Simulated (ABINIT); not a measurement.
# TlBiSe2 (R-3m): G0W0 with ABINIT, start to end, part 2 of 3

Wanted: ground state, empty states, screening and self-energy for TlBiSe2 (R-3m).

ABINIT 10.8.3; PBEsol and many-body steps on it, plane waves. Known limits of the many-body steps: not at the basis limit; model gap, bands may invert with spin-orbit coupling; mesh may overstate the screening; no spin-orbit coupling.

So far. Step 2 (Ground state): The gap is direct, at Γ.

## 3. Bands along the symmetry lines

Level of this step: DFT, PBEsol, plane waves, norm-conserving pseudopotentials (ABINIT).

The cheap functional maps the bands first; the places of the edges decide which points the dearer methods must see.

Input file run.abi:

```
acell 3*1.0 Angstrom
rprim 
  2.141164201300 1.236201728000 7.584980690000
  -2.141164201300 1.236201728000 7.584980690000
  0.000000000000 -2.472403456000 7.584980690000
ntypat 3
znucl 81 83 34
natom 4
typat 1 2 3 3
xred 
  0.500000000000 0.500000000000 0.500000000000
  0.000000000000 0.000000000000 0.000000000000
  0.738803630000 0.738803630000 0.738803630000
  0.261196370000 0.261196370000 0.261196370000
pp_dirpath "pseudos"
pseudos "Tl.upf, Bi.upf, Se.upf"
ecut 48
iscf -2
irdden 1
kptopt 0
nkpt 31
kpt 
  0.00000000 0.00000000 0.00000000
  0.12500000 0.12500000 0.12500000
  0.25000000 0.25000000 0.25000000
  0.37500000 0.37500000 0.37500000
  0.50000000 0.50000000 0.50000000
  0.57890624 0.42109376 0.50000000
  0.65781249 0.34218751 0.50000000
  0.73671873 0.26328127 0.50000000
  0.81562497 0.18437503 0.50000000
  0.50000000 -0.18437503 0.18437503
  0.50000000 -0.13828127 0.13828127
  0.50000000 -0.09218751 0.09218751
  0.50000000 -0.04609376 0.04609376
  0.50000000 0.00000000 0.00000000
  0.37500000 0.00000000 0.00000000
  0.25000000 0.00000000 0.00000000
  0.12500000 0.00000000 0.00000000
  0.00000000 0.00000000 0.00000000
  0.08554688 -0.08554688 0.00000000
  0.17109376 -0.17109376 0.00000000
  0.25664064 -0.25664064 0.00000000
  0.34218752 -0.34218752 -0.00000000
  0.65781248 0.00000000 0.34218752
  0.61835936 0.00000000 0.38164064
  0.57890624 0.00000000 0.42109376
  0.53945312 0.00000000 0.46054688
  0.50000000 0.00000000 0.50000000
  0.37500000 0.00000000 0.37500000
  0.25000000 0.00000000 0.25000000
  0.12500000 0.00000000 0.12500000
  0.00000000 0.00000000 0.00000000
istwfk *1
nband 53
nbdbuf 2
tolwfr 1e-08
nstep 40
prtwf 0
prtvol 0
indata_prefix "in"
outdata_prefix "out"
tmpdata_prefix "tmp"
```

Run with:

```bash
> OMP_NUM_THREADS=1 mpirun -n 4 abinit run.abi > log
```

Numbers of over 12 decimals in the logs are rounded to 6 here.

Log:

```text
.Version 10.8.3 of ABINIT. v10.8.2 released Aug 2026.

 Symmetries : space group R-3 m (#166); Bravais hR (rhombohedral)
[... echo of the input left out ...]
== DATASET  1 ==================================================================
-   mpi_nproc: 4, omp_nthreads: 1 (-1 if OMP is not activated)

--- !DatasetInfo
iteration_state: {dtset: 1, }
dimensions: {natom: 4, nkpt: 31, mband: 53, nsppol: 1, nspinor: 1, nspden: 1, mpw: 13011, }
cutoff_energies: {ecut:  48.0, pawecutdg:  -1.0, }
electrons: {nelect:   9.20000000E+01, charge:   0.00000000E+00, occopt:   1.00000000E+00, tsmear:   1.00000000E-02, }

 Real(R)+Recip(G) space primitive vectors, cartesian coordinates (Bohr,Bohr^-1):
 R(1)=  4.0462139  2.3360827 14.3335362  G(1)=  0.1235723  0.0713445  0.0232555
 R(2)= -4.0462139  2.3360827 14.3335362  G(2)= -0.1235723  0.0713445  0.0232555
 R(3)=  0.0000000 -4.6721654 14.3335362  G(3)=  0.0000000 -0.1426890  0.0232555
 Unit cell volume ucvol=  8.1290848E+02 bohr^3
 Angles (23,13,12)=  3.11371524E+01  3.11371524E+01  3.11371524E+01 degrees

 getcut: wavevector=  0.0000  0.0000  0.0000  ngfft=  96  96  96
         ecut(hartree)=     48.000   => boxcut(ratio)=   2.04178

--- Pseudopotential description ------------------------------------------------
- Tl Generated using ONCVPSP code by D. R. Hamann
- 81.00000  21.00000  180301                  znucl, zion, pspdat
12 -116133 2 -1 2008                          pspcod,pspxc,lmax,lloc,mmax
     nproj     2     2     2
  pspatm : epsatm=   25.94155489
         --- l  ekb(1:nproj) -->
             0   16.578515    1.971474
             1    7.687221    1.303279
             2    3.866537    0.545680
 pspatm: atomic psp has been read  and splines computed

- Bi Generated using ONCVPSP code by D. R. Hamann
- 83.00000  23.00000  180301                  znucl, zion, pspdat
12 -116133 2 -1 1472                          pspcod,pspxc,lmax,lloc,mmax
     nproj     2     2     2
  pspatm : epsatm=   28.42398882
         --- l  ekb(1:nproj) -->
[...]
pspatm: atomic psp has been read  and splines computed

- Se Generated using ONCVPSP code by D. R. Hamann
- 34.00000  24.00000  180301                  znucl, zion, pspdat
12 -116133 2 -1 1198                          pspcod,pspxc,lmax,lloc,mmax
     nproj     2     2     2
  pspatm : epsatm=   25.27915816
         --- l  ekb(1:nproj) -->
[...]
pspatm: atomic psp has been read  and splines computed

--------------------------------------------------------------------------------

================================================================================
 prteigrs : about to open file out_EIG
 Non-SCF case, kpt    1 (  0.00000  0.00000  0.00000), residuals and eigenvalues=
  4.63E-09  7.97E-09  3.24E-09  2.84E-09  6.12E-09  4.33E-09  9.24E-09  4.07E-09
  9.23E-09  3.97E-09  1.95E-09  4.02E-09  2.60E-09  1.51E-09  4.93E-09  3.75E-09
[...]
Non-SCF case, kpt   30 (  0.12500  0.00000  0.12500), residuals and eigenvalues=
[...]
Non-SCF case, kpt   31 (  0.00000  0.00000  0.00000), residuals and eigenvalues=
[...]
-1.6347E-01 -1.6347E-01 -1.1270E-01  2.6386E-02  1.5851E-01  1.6030E-01
  1.6030E-01  1.8375E-01  1.8375E-01  2.3062E-01  2.3582E-01  2.9115E-01
[...]
--- !ResultsGS
iteration_state: {dtset: 1, }
comment   : Summary of ground state results
lattice_vectors:
- [  4.0462139,   2.3360827,  14.3335362, ]
- [ -4.0462139,   2.3360827,  14.3335362, ]
- [  0.0000000,  -4.6721654,  14.3335362, ]
lattice_lengths: [  15.07579,   15.07579,   15.07579, ]
lattice_angles: [ 31.137,  31.137,  31.137, ] # degrees, (23, 13, 12)
lattice_volume:   8.1290848E+02
convergence: {deltae:  0.000E+00, res2:  0.000E+00, residm:  9.985E-09, diffor:  0.000E+00, }
etotal    :  -1.09974765E+03
entropy   :   0.00000000E+00
fermie    :   2.30618568E-01
cartesian_stress_tensor: null
pressure_GPa: null
xred      :
- [  5.0000E-01,   5.0000E-01,   5.0000E-01, Tl]
- [  0.0000E+00,   0.0000E+00,   0.0000E+00, Bi]
- [  7.3880E-01,   7.3880E-01,   7.3880E-01, Se]
- [  2.6120E-01,   2.6120E-01,   2.6120E-01, Se]
cartesian_forces: null
force_length_stats: {min: null, max: null, mean: null, }

 Integrated electronic density in atomic spheres:
 ------------------------------------------------
 Atom  Sphere_radius  Integrated_density
[...]
================================================================================

 ----iterations are completed or convergence reached----

 Mean square residual over all n,k,spin=   50.022E-10; max=  99.855E-10
 reduced coordinates (array xred) for    4 atoms
[...]
0.738803630000      0.738803630000      0.738803630000
       0.261196370000      0.261196370000      0.261196370000

 cartesian coordinates (angstrom) at end:
    1      0.000000     0.000000    11.377471
    2      0.000000     0.000000     0.000000
    3      0.000000    -0.000000    16.811434
    4     -0.000000     0.000000     5.943508
 length scales=  1.889726125908  1.889726125908  1.889726125908 bohr
              =  1.000000000000  1.000000000000  1.000000000000 angstroms
 prteigrs : about to open file out_EIG
 Eigenvalues (hartree) for nkpt=  31  k points:
 kpt#   1, nband= 53, wtk=  1.00000, kpt=  0.0000  0.0000  0.0000 (reduced coord)
[...]
kpt#   2, nband= 53, wtk=  1.00000, kpt=  0.1250  0.1250  0.1250 (reduced coord)
[...]
kpt#   3, nband= 53, wtk=  1.00000, kpt=  0.2500  0.2500  0.2500 (reduced coord)
[...]
kpt#  30, nband= 53, wtk=  1.00000, kpt=  0.1250  0.0000  0.1250 (reduced coord)
[...]
0.32019    0.39238    0.39281    0.41494    0.46272
 kpt#  31, nband= 53, wtk=  1.00000, kpt=  0.0000  0.0000  0.0000 (reduced coord)
[...]
-0.22570   -0.16598   -0.16598   -0.16464   -0.16347   -0.16347   -0.11270    0.02639
   0.15851    0.16030    0.16030    0.18375    0.18375    0.23062    0.23582    0.29115
   0.29115    0.41479    0.43501    0.43501    0.46518

== END DATASET(S) ==============================================================
================================================================================

 -outvars: echo values of variables after computation  --------
            nband          53
             nkpt          31
          spgroup         166
 [... the other variables as echoed above ...]

 Calculation completed.
```

Run time: 3.8 min. Hardware: 4 MPI ranks of Arm Neoverse V1, shared host; peak memory 0.98 GiB.

This step gave:

* gap: 0.1415 eV
* k of the valence top: 0, 0, 0
* k of the conduction bottom: 0, 0, 0
* least direct gap: 0.1415 eV

The gap is 0.141 eV, as in the run before at this level.

Electronic bands along the path, in eV, zero at the top of the highest filled band:

```
     point  band 43  band 44  band 45  band 46  band 47  band 48  band 49  band 50
         Γ    -1.91    -1.28    -1.28     0.00     0.14     1.65     1.65     5.01
   halfway    -1.79    -1.32    -1.32    -0.47     0.77     1.77     1.77     4.11
         T    -1.60    -1.37    -1.37    -0.71     1.24     1.91     1.91     3.40
   halfway    -2.26    -1.98    -1.23    -1.08     2.05     2.29     2.78     3.95
        H2    -3.32    -2.14    -1.46    -1.21     2.12     2.20     3.41     3.68
jump to H0    -3.32    -2.14    -1.46    -1.21     2.12     2.20     3.41     3.68
   halfway    -3.43    -2.47    -0.97    -0.78     1.64     1.88     3.55     3.88
         L    -2.65    -2.22    -1.99    -1.68     2.32     2.87     3.09     4.03
   halfway    -2.17    -1.45    -1.38    -0.81     1.76     1.98     2.56     4.15
         Γ    -1.91    -1.28    -1.28     0.00     0.14     1.65     1.65     5.01
   halfway    -2.63    -1.35    -0.76    -0.59     1.61     1.67     2.27     4.40
        S0    -3.45    -2.11    -1.62    -0.84     1.54     2.68     3.15     4.04
jump to S2    -3.45    -2.11    -1.62    -0.84     1.54     2.68     3.15     4.04
   halfway    -3.07    -2.10    -1.60    -0.73     0.99     2.38     2.87     4.01
         F    -3.24    -1.40    -1.30    -0.26     0.36     1.59     2.10     4.10
   halfway    -2.17    -1.59    -1.36    -1.04     1.99     2.51     2.55     3.86
         Γ    -1.91    -1.28    -1.28     0.00     0.14     1.65     1.65     5.01
```

## 4. Empty states on the mesh, 4×4×4 mesh, 102 bands

The sums over transitions need many empty states on a uniform mesh; this step solves for them.

Input file run.abi:

```
acell 3*1.0 Angstrom
rprim 
  2.141164201300 1.236201728000 7.584980690000
  -2.141164201300 1.236201728000 7.584980690000
  0.000000000000 -2.472403456000 7.584980690000
ntypat 3
znucl 81 83 34
natom 4
typat 1 2 3 3
xred 
  0.500000000000 0.500000000000 0.500000000000
  0.000000000000 0.000000000000 0.000000000000
  0.738803630000 0.738803630000 0.738803630000
  0.261196370000 0.261196370000 0.261196370000
pp_dirpath "pseudos"
pseudos "Tl.upf, Bi.upf, Se.upf"
ecut 48
ngkpt 4 4 4
nshiftk 1
shiftk 0 0 0
kptopt 1
chksymbreak 0
iscf -2
irdden 1
istwfk *1
nband 102
nbdbuf 8
tolwfr 1e-09
nstep 60
prtvol 0
indata_prefix "in"
outdata_prefix "out"
tmpdata_prefix "tmp"
```

Log:

```text
.Version 10.8.3 of ABINIT. v10.8.2 released Aug 2026.

 Symmetries : space group R-3 m (#166); Bravais hR (rhombohedral)
[... echo of the input left out ...]
== DATASET  1 ==================================================================
-   mpi_nproc: 4, omp_nthreads: 1 (-1 if OMP is not activated)

--- !DatasetInfo
iteration_state: {dtset: 1, }
dimensions: {natom: 4, nkpt: 13, mband: 102, nsppol: 1, nspinor: 1, nspden: 1, mpw: 12963, }
cutoff_energies: {ecut:  48.0, pawecutdg:  -1.0, }
electrons: {nelect:   9.20000000E+01, charge:   0.00000000E+00, occopt:   1.00000000E+00, tsmear:   1.00000000E-02, }

 Real(R)+Recip(G) space primitive vectors, cartesian coordinates (Bohr,Bohr^-1):
 R(1)=  4.0462139  2.3360827 14.3335362  G(1)=  0.1235723  0.0713445  0.0232555
 R(2)= -4.0462139  2.3360827 14.3335362  G(2)= -0.1235723  0.0713445  0.0232555
 R(3)=  0.0000000 -4.6721654 14.3335362  G(3)=  0.0000000 -0.1426890  0.0232555
 Unit cell volume ucvol=  8.1290848E+02 bohr^3
 Angles (23,13,12)=  3.11371524E+01  3.11371524E+01  3.11371524E+01 degrees

 getcut: wavevector=  0.0000  0.0000  0.0000  ngfft=  96  96  96
         ecut(hartree)=     48.000   => boxcut(ratio)=   2.04178

--- Pseudopotential description ------------------------------------------------
- Tl Generated using ONCVPSP code by D. R. Hamann
- 81.00000  21.00000  180301                  znucl, zion, pspdat
12 -116133 2 -1 2008                          pspcod,pspxc,lmax,lloc,mmax
     nproj     2     2     2
  pspatm : epsatm=   25.94155489
         --- l  ekb(1:nproj) -->
             0   16.578515    1.971474
             1    7.687221    1.303279
             2    3.866537    0.545680
 pspatm: atomic psp has been read  and splines computed

- Bi Generated using ONCVPSP code by D. R. Hamann
- 83.00000  23.00000  180301                  znucl, zion, pspdat
12 -116133 2 -1 1472                          pspcod,pspxc,lmax,lloc,mmax
     nproj     2     2     2
  pspatm : epsatm=   28.42398882
         --- l  ekb(1:nproj) -->
[...]
pspatm: atomic psp has been read  and splines computed

- Se Generated using ONCVPSP code by D. R. Hamann
- 34.00000  24.00000  180301                  znucl, zion, pspdat
12 -116133 2 -1 1198                          pspcod,pspxc,lmax,lloc,mmax
     nproj     2     2     2
  pspatm : epsatm=   25.27915816
         --- l  ekb(1:nproj) -->
[...]
pspatm: atomic psp has been read  and splines computed

--------------------------------------------------------------------------------

================================================================================
 prteigrs : about to open file out_EIG
 Non-SCF case, kpt    1 (  0.00000  0.00000  0.00000), residuals and eigenvalues=
  5.96E-10  6.59E-10  7.79E-10  5.99E-10  1.46E-10  8.89E-10  8.12E-10  8.66E-10
  8.80E-10  4.93E-10  2.40E-10  3.65E-10  3.05E-10  1.91E-10  3.73E-10  2.85E-10
  9.76E-10  2.18E-10  2.19E-10  8.62E-10  8.50E-10  2.69E-10  3.94E-10  9.24E-10
[...]
6.24E-08  6.99E-08  9.50E-06  3.40E-05  3.76E-05  1.12E-04
 -7.3828E+00 -7.3828E+00 -5.4174E+00 -5.1657E+00 -5.1657E+00 -5.1655E+00
 -5.1655E+00 -5.1655E+00 -5.1655E+00 -4.4095E+00 -3.1400E+00 -3.1400E+00
[...]
1.2534E+00  1.2543E+00  1.3153E+00  1.3153E+00  1.3542E+00  1.3567E+00
 prteigrs : prtvol=0 or 1, do not print more k-points.

--- !ResultsGS
iteration_state: {dtset: 1, }
comment   : Summary of ground state results
lattice_vectors:
- [  4.0462139,   2.3360827,  14.3335362, ]
- [ -4.0462139,   2.3360827,  14.3335362, ]
- [  0.0000000,  -4.6721654,  14.3335362, ]
lattice_lengths: [  15.07579,   15.07579,   15.07579, ]
lattice_angles: [ 31.137,  31.137,  31.137, ] # degrees, (23, 13, 12)
lattice_volume:   8.1290848E+02
convergence: {deltae:  0.000E+00, res2:  0.000E+00, residm:  9.979E-10, diffor:  0.000E+00, }
etotal    :  -1.09974765E+03
entropy   :   0.00000000E+00
fermie    :   2.30618568E-01
cartesian_stress_tensor: null
pressure_GPa: null
xred      :
- [  5.0000E-01,   5.0000E-01,   5.0000E-01, Tl]
- [  0.0000E+00,   0.0000E+00,   0.0000E+00, Bi]
- [  7.3880E-01,   7.3880E-01,   7.3880E-01, Se]
- [  2.6120E-01,   2.6120E-01,   2.6120E-01, Se]
cartesian_forces: null
force_length_stats: {min: null, max: null, mean: null, }

 Integrated electronic density in atomic spheres:
 ------------------------------------------------
 Atom  Sphere_radius  Integrated_density
[...]
================================================================================

 ----iterations are completed or convergence reached----

 Mean square residual over all n,k,spin=   48.498E-11; max=  99.787E-11
 reduced coordinates (array xred) for    4 atoms
[...]
0.738803630000      0.738803630000      0.738803630000
       0.261196370000      0.261196370000      0.261196370000

 cartesian coordinates (angstrom) at end:
    1      0.000000     0.000000    11.377471
    2      0.000000     0.000000     0.000000
    3      0.000000    -0.000000    16.811434
    4     -0.000000     0.000000     5.943508
 length scales=  1.889726125908  1.889726125908  1.889726125908 bohr
              =  1.000000000000  1.000000000000  1.000000000000 angstroms
 prteigrs : about to open file out_EIG
 Eigenvalues (hartree) for nkpt=  13  k points:
 kpt#   1, nband=102, wtk=  0.01563, kpt=  0.0000  0.0000  0.0000 (reduced coord)
[...]
1.02389    1.02530    1.09267    1.09267    1.09489    1.10280    1.11485    1.11485
   1.14806    1.14806    1.17659    1.17659    1.20176    1.22039    1.22090    1.25341
   1.25341    1.25431    1.31526    1.31529    1.35425    1.35665
 prteigrs : prtvol=0 or 1, do not print more k-points.

== END DATASET(S) ==============================================================
================================================================================

 -outvars: echo values of variables after computation  --------
            nband         102
             nkpt          13
          spgroup         166
 [... the other variables as echoed above ...]

 Calculation completed.
```

The job ended after 4.5 min (4 MPI ranks; peak memory 0.95 GiB; 18 min of CPU time).

This step gave:

| Property | Result |
| --- | --- |
| gap | 0.1415 eV |
| k of the valence top | 0, 0, 0 |
| k of the conduction bottom | 0, 0, 0 |
| least direct gap | 0.1415 eV |
| k points computed | 13 |
| lowest point of the top converged band, above the valence top | 25.11 eV |

On this mesh the gap is 0.141 eV.

## 5. Screening, 4×4×4 mesh, 94 bands, screening to 81.6 eV

The RPA dielectric matrix is built and inverted for each q.

This step: RPA screening on PBEsol, plane waves, norm-conserving pseudopotentials.

run.abi: that of step 4 with these lines changed.

```diff
@@ -22,10 +22,11 @@
 chksymbreak 0
-iscf -2
-irdden 1
 istwfk *1
-nband 102
-nbdbuf 8
-tolwfr 1e-09
-nstep 60
-prtvol 0
+occopt 1
+irdwfk 1
+optdriver 3
+nband 94
+ecuteps 3
+inclvkb 2
+awtr 1
+symchi 1
 indata_prefix "in"
```

Log:

```text
.Version 10.8.3 of ABINIT. v10.8.2 released Aug 2026.

 Symmetries : space group R-3 m (#166); Bravais hR (rhombohedral)
[... echo of the input left out ...]
== DATASET  1 ==================================================================
-   mpi_nproc: 4, omp_nthreads: 1 (-1 if OMP is not activated)

--- !DatasetInfo
iteration_state: {dtset: 1, }
dimensions: {natom: 4, nkpt: 13, mband: 94, nsppol: 1, nspinor: 1, nspden: 1, mpw: 12963, }
cutoff_energies: {ecut:  48.0, pawecutdg:  -1.0, }
electrons: {nelect:   9.20000000E+01, charge:   0.00000000E+00, occopt:   1.00000000E+00, tsmear:   1.00000000E-02, }

 SCREENING: Calculation of the susceptibility and dielectric matrices

 Based on a program developped by R.W. Godby, V. Olevano, G. Onida, and L. Reining.
 Incorporated in ABINIT by V. Olevano, G.-M. Rignanese, and M. Torrent.
.Using double precision arithmetic ; gwpc =  8

[... cell and pseudopotentials left out ...]
--------------------------------------------------------------------------------

 ==== K-mesh for the wavefunctions ====
 Number of points in the irreducible wedge :    13
[... list of points left out ...]
 Together with 12 symmetry operations and time-reversal symmetry
 yields    64 points in the full Brillouin Zone.

 ==== Q-mesh for the screening function ====
 Number of points in the irreducible wedge :    13
[... list of points left out ...]
 Together with 12 symmetry operations and time-reversal symmetry
 yields    64 points in the full Brillouin Zone.

 setmesh: FFT mesh size selected  =    60x   60x   60
          total number of points  =       216000

 vcoul_init : cutoff-mode = AUXILIARY_FUNCTION
 q-points for optical limit:   1
     1)      0.000010    0.000020    0.000030

- screening: taking advantage of time-reversal symmetry
- Maximum band index for partially occupied states nbvw = 46
- Remaining bands to be divided among processors   nbcw = 48
- Number of bands treated by each node ~12

 Number of electrons calculated from density =   92.0000; Expected =   92.0000
 average of density, n =  0.113174
 r_s =    1.2825
 omega_plasma =   32.4510 [eV]

 calculating chi0 at frequencies [eV] :
  1    0.000000E+00    0.000000E+00
  2    0.000000E+00    3.245104E+01

--------------------------------------------------------------------------------
  q-point number  1        q = ( 0.000000, 0.000000, 0.000000) [r.l.u.]
--------------------------------------------------------------------------------
[... chi0 elements left out ...]
 For q-point:  0.000010 0.000020 0.000030
  dielectric constant =  86.4692
  dielectric constant without local fields =  96.0772

  Average fulfillment of the sum rule on Im[epsilon] for q-point    1 :     26.87  [%]
[... wings left out ...]
  q-point number  2        q = ( 0.250000, 0.000000, 0.000000) [r.l.u.]
--------------------------------------------------------------------------------
[... chi0 elements left out ...]
  Average fulfillment of the sum rule on Im[epsilon] for q-point    2 :     32.13  [%]

 [... 11 further q-points ...]
```

The job ended after 15 min (4 MPI ranks; peak memory 11 GiB).

Numbers from this step:

```
ε∞ with local fields, on this mesh, along the program's q direction : 86.47
the same without local fields                                       : 96.08
plasma frequency                                                    : 32.45 eV
plane waves in the screening matrix                                 : 209
```

Local fields lower ε∞ by 10 %.

[end of part 2 of 3]

[Paths, hosts, dates, memory and timing lines, banners, echoed tables and standing remarks are left out of the program output.]

[Logs are printed without paths, hosts, clocks, repeated set-up lines and the standing remarks that a program may print on its own settings, such as how far it seeks lower states.]

[Runs of the session that timed out or met a known fault of the program may be left out.]

[Hosts, paths, dates, database ids (printed as entryN), source tags and the programs' standing remarks are cut or masked in the printed files.]

[G0W0 gaps are taken among the corrected bands and points alone; a level outside them can change the order at an edge.]

[Where the unnamed code stands beside ABINIT at settings called matched, ABINIT's density can come from a denser mesh and the files from another edition; pairs whose starting gaps differed by over 0.03 eV were left out, so agreement reads better than it is.]
